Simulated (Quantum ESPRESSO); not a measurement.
# Energy-loss spectra of MgO (Periclase) at finite momentum

What would EELS show for MgO (Periclase) at finite q? The cell comes from an older database entry, whose edges can differ from later determinations, mostly by under a per cent.

Calculated with Quantum ESPRESSO 7.5; DFT, PBE, plane waves with norm-conserving potentials (PseudoDojo), scalar-relativistic, Liouville-Lanczos linear response at finite momentum transfer.

This is a report of a sequence of runs, with most program output left out.

The database entry behind the starting cell differs from later determinations by our own check (about 0.1 % long), so it need not match the best structure at ambient conditions.

**1. The structure**

Symmetry: Fm-3m, No. 225, cubic system. Conventional cell: a = 4.217 Å, b = 4.217 Å, c = 4.217 Å, α = 90.00°, β = 90.00°, γ = 90.00°. Mg has 6 O at 2.11 Å nearest. O has 6 Mg at 2.11 Å nearest. Farther neighbours and most contacts between anions are not listed.

As a file:

```cif
data_structure
_symmetry_space_group_name_H-M 'Fm-3m'
_symmetry_Int_Tables_number 225
_cell_length_a 4.2170
_cell_length_b 4.2170
_cell_length_c 4.2170
_cell_angle_alpha 90.000
_cell_angle_beta 90.000
_cell_angle_gamma 90.000
_cell_volume 74.99
loop_
_atom_site_label
_atom_site_type_symbol
_atom_site_symmetry_multiplicity
_atom_site_Wyckoff_symbol
_atom_site_fract_x
_atom_site_fract_y
_atom_site_fract_z
_atom_site_occupancy
Mg1 Mg 4 a 0.00000 0.00000 0.00000 1
O1 O 4 b 0.50000 0.00000 0.00000 1
```

**2. Ground state**

First the ground state: is it a metal or has it a gap?

This step: DFT, PBE, plane waves with norm-conserving potentials (PseudoDojo), scalar-relativistic, ground state (Quantum ESPRESSO 7.5).

Input file scf.in:

```
&control
  calculation = 'scf'
  prefix = 'x'
  outdir = './tmp'
  pseudo_dir = './'
  verbosity = 'high'
/
&system
  ibrav = 0
  nat = 2
  ntyp = 2
  ecutwfc = 90
  occupations = 'smearing'
  smearing = 'fd'
  degauss = 0.003675
  nbnd = 12
/
&electrons
  conv_thr = 1e-09
  electron_maxstep = 100
/
ATOMIC_SPECIES
  Mg 1.0 Mg.upf
  O 1.0 O.upf
CELL_PARAMETERS angstrom
  0.000000000000 2.108500000000 2.108500000000
  2.108500000000 0.000000000000 2.108500000000
  2.108500000000 2.108500000000 0.000000000000
ATOMIC_POSITIONS crystal
  Mg 0.000000000000 0.000000000000 0.000000000000
  O 0.500000000000 0.500000000000 0.500000000000
K_POINTS automatic
  9 9 9 0 0 0
```

The run is started by

```sh
mpirun -n 4 pw.x -nk 4 -in scf.in
```

Wall time 3 s (4 MPI ranks of Arm Neoverse V2, shared host); peak memory 0.05 GiB; 12 s of CPU time.

Read-outs, printed or worked out from the files:

```
total energy           : -152.1 Ry
gap on the k-mesh      : 4.733 eV
direct gap on the mesh : 4.733 eV
```

There is a gap, 4.73 eV on this mesh (points off the mesh can give less).

**3. Ground state with the final occupations**

With the gap or the metal settled, the ground state is repeated with the fitting occupations, and the later steps take its density.

scf.in: that of step 2 with these lines changed.

```diff
@@ -12,6 +12,3 @@
   ecutwfc = 90
-  occupations = 'smearing'
-  smearing = 'fd'
-  degauss = 0.003675
-  nbnd = 12
+  occupations = 'fixed'
 /
```

The run is started by

```sh
mpirun -n 4 pw.x -nk 4 -in scf.in
```

Elapsed: 2.4 s, on 4 MPI ranks; peak memory 0.05 GiB.

**4. Loss function, TDDFT**

The inverse dielectric function at finite momentum is what electrons and inelastic X-rays measure.

This step: DFT, PBE, plane waves with norm-conserving potentials (PseudoDojo), scalar-relativistic, Liouville-Lanczos linear response at finite momentum transfer (Quantum ESPRESSO 7.5).

Input file eels.in:

```
&lr_input
  prefix = 'x'
  outdir = './tmp'
  restart = .false.
/
&lr_control
  calculator = 'lanczos'
  itermax = 300
  q1 = 0.14237
  q2 = 0.0
  q3 = 0.0
  approximation = 'TDDFT'
  pseudo_hermitian = .true.
/
```

Input file spectrum.in:

```
&lr_input
  prefix = 'x'
  outdir = './tmp'
  eels = .true.
  itermax0 = 300
  itermax = 20000
  extrapolation = 'osc'
  epsil = 0.02205
  units = 1
  start = 0.0
  end = 40
  increment = 0.08
/
```

The run is started by

```sh
mpirun -n 4 turbo_eels.x -nk 4 -in eels.in
turbo_spectrum.x -in spectrum.in
```

Run time: 1.9 min. Hardware: 4 MPI ranks; peak memory 0.14 GiB.

Numbers from this step:

| Item | Value |
| --- | --- |
| f-sum rule violated by | 75.39 % |
| centre of weight of the strongest loss peak in the window | 22.42 eV |

|q| = 0.30 Å⁻¹. The momentum lies along (1.00, 0.00, 0.00); sum at mesh points, not converged in k. Loss function −Im 1/ε(q,E), q = 0.30 Å⁻¹ against energy loss; read off at these points:

| energy loss (eV) | loss function −Im 1/ε(q,E), q = 0.30 Å⁻¹ |
| --- | --- |
| 0.0 | 0 |
| 2.0 | 0.00204 |
| 4.0 | 0.00473 |
| 6.0 | 0.0106 |
| 8.0 | 0.0715 |
| 10.0 | 0.149 |
| 12.0 | 0.233 |
| 14.0 | 0.329 |
| 16.0 | 0.457 |
| 18.0 | 0.674 |
| 20.0 | 1.09 |
| 22.0 | 1.61 |
| 22.5 | 1.64 |
| 24.0 | 1.35 |
| 26.0 | 0.789 |
| 28.0 | 0.511 |
| 30.0 | 0.410 |
| 32.0 | 0.397 |
| 34.0 | 0.418 |
| 36.0 | 0.417 |
| 38.0 | 0.360 |
| 40.0 | 0.284 |

The loss function −Im 1/ε(q,E), q = 0.30 Å⁻¹ has its highest peak at 22.5 eV.

**5. Loss function, RPA**

At finite momentum transfer the loss function −Im 1/ε shows plasmons and single-particle transitions.

eels.in: that of step 4 with these lines changed.

```diff
@@ -11,3 +11,3 @@
   q3 = 0.0
-  approximation = 'TDDFT'
+  approximation = 'RPA_with_CLFE'
   pseudo_hermitian = .true.
```

spectrum.in is that of step 4.

Elapsed: 1.9 min, on 4 MPI ranks; peak memory 0.13 GiB; 7.5 min of CPU time.

Read-outs, printed or worked out from the files:

- f-sum rule violated by: 76.38 %
- centre of weight of the strongest loss peak in the window: 22.37 eV

|q| = 0.30 Å⁻¹. The momentum lies along (1.00, 0.00, 0.00); sum at mesh points, not converged in k. Loss function −Im 1/ε(q,E), q = 0.30 Å⁻¹ against energy loss; read off at these points:

| energy loss (eV) | loss function −Im 1/ε(q,E), q = 0.30 Å⁻¹ |
| --- | --- |
| 0.0 | 0 |
| 2.0 | 0.00197 |
| 4.0 | 0.00456 |
| 6.0 | 0.0102 |
| 8.0 | 0.0683 |
| 10.0 | 0.143 |
| 12.0 | 0.225 |
| 14.0 | 0.323 |
| 16.0 | 0.455 |
| 18.0 | 0.669 |
| 20.0 | 1.05 |
| 22.0 | 1.48 |
| 22.5 | 1.51 |
| 24.0 | 1.26 |
| 26.0 | 0.763 |
| 28.0 | 0.498 |
| 30.0 | 0.395 |
| 32.0 | 0.373 |
| 34.0 | 0.389 |
| 36.0 | 0.399 |
| 38.0 | 0.369 |
| 40.0 | 0.309 |

The centre of weight of the strongest loss peak stays at 22.4 eV, at about the same cost.

**6. Outcome**

| Item | Value |
| --- | --- |
| centre of weight of the strongest loss peak in the window (loss function, TDDFT, q = 0.30 per Å) | 22.4 eV |
| centre of weight of the strongest loss peak in the window (loss function, RPA, q = 0.30 per Å) | 22.4 eV |

**Reading.** The centre of weight of the loss peak changes by under 1 % in “loss function, RPA”. At q = 0.30 Å⁻¹ the loss function has distinct maxima near 22.5 eV. Heights and fine structure depend on the k-mesh and the broadening typed, and on the length of the Lanczos chain. The window ends at 40 eV, and stronger loss can lie above it. Excitons are missing, and the PBE gap shifts the onset of loss.

[Machine, clock, banner and «Message from routine» lines are left out of the logs.]

[Logs are printed without paths, hosts, clocks, repeated set-up lines and the standing remarks that a program may print on its own settings, such as how far it seeks lower states.]

[Hosts, paths, dates, database ids (printed as entryN), source tags and the programs' standing remarks are cut or masked in the printed files.]
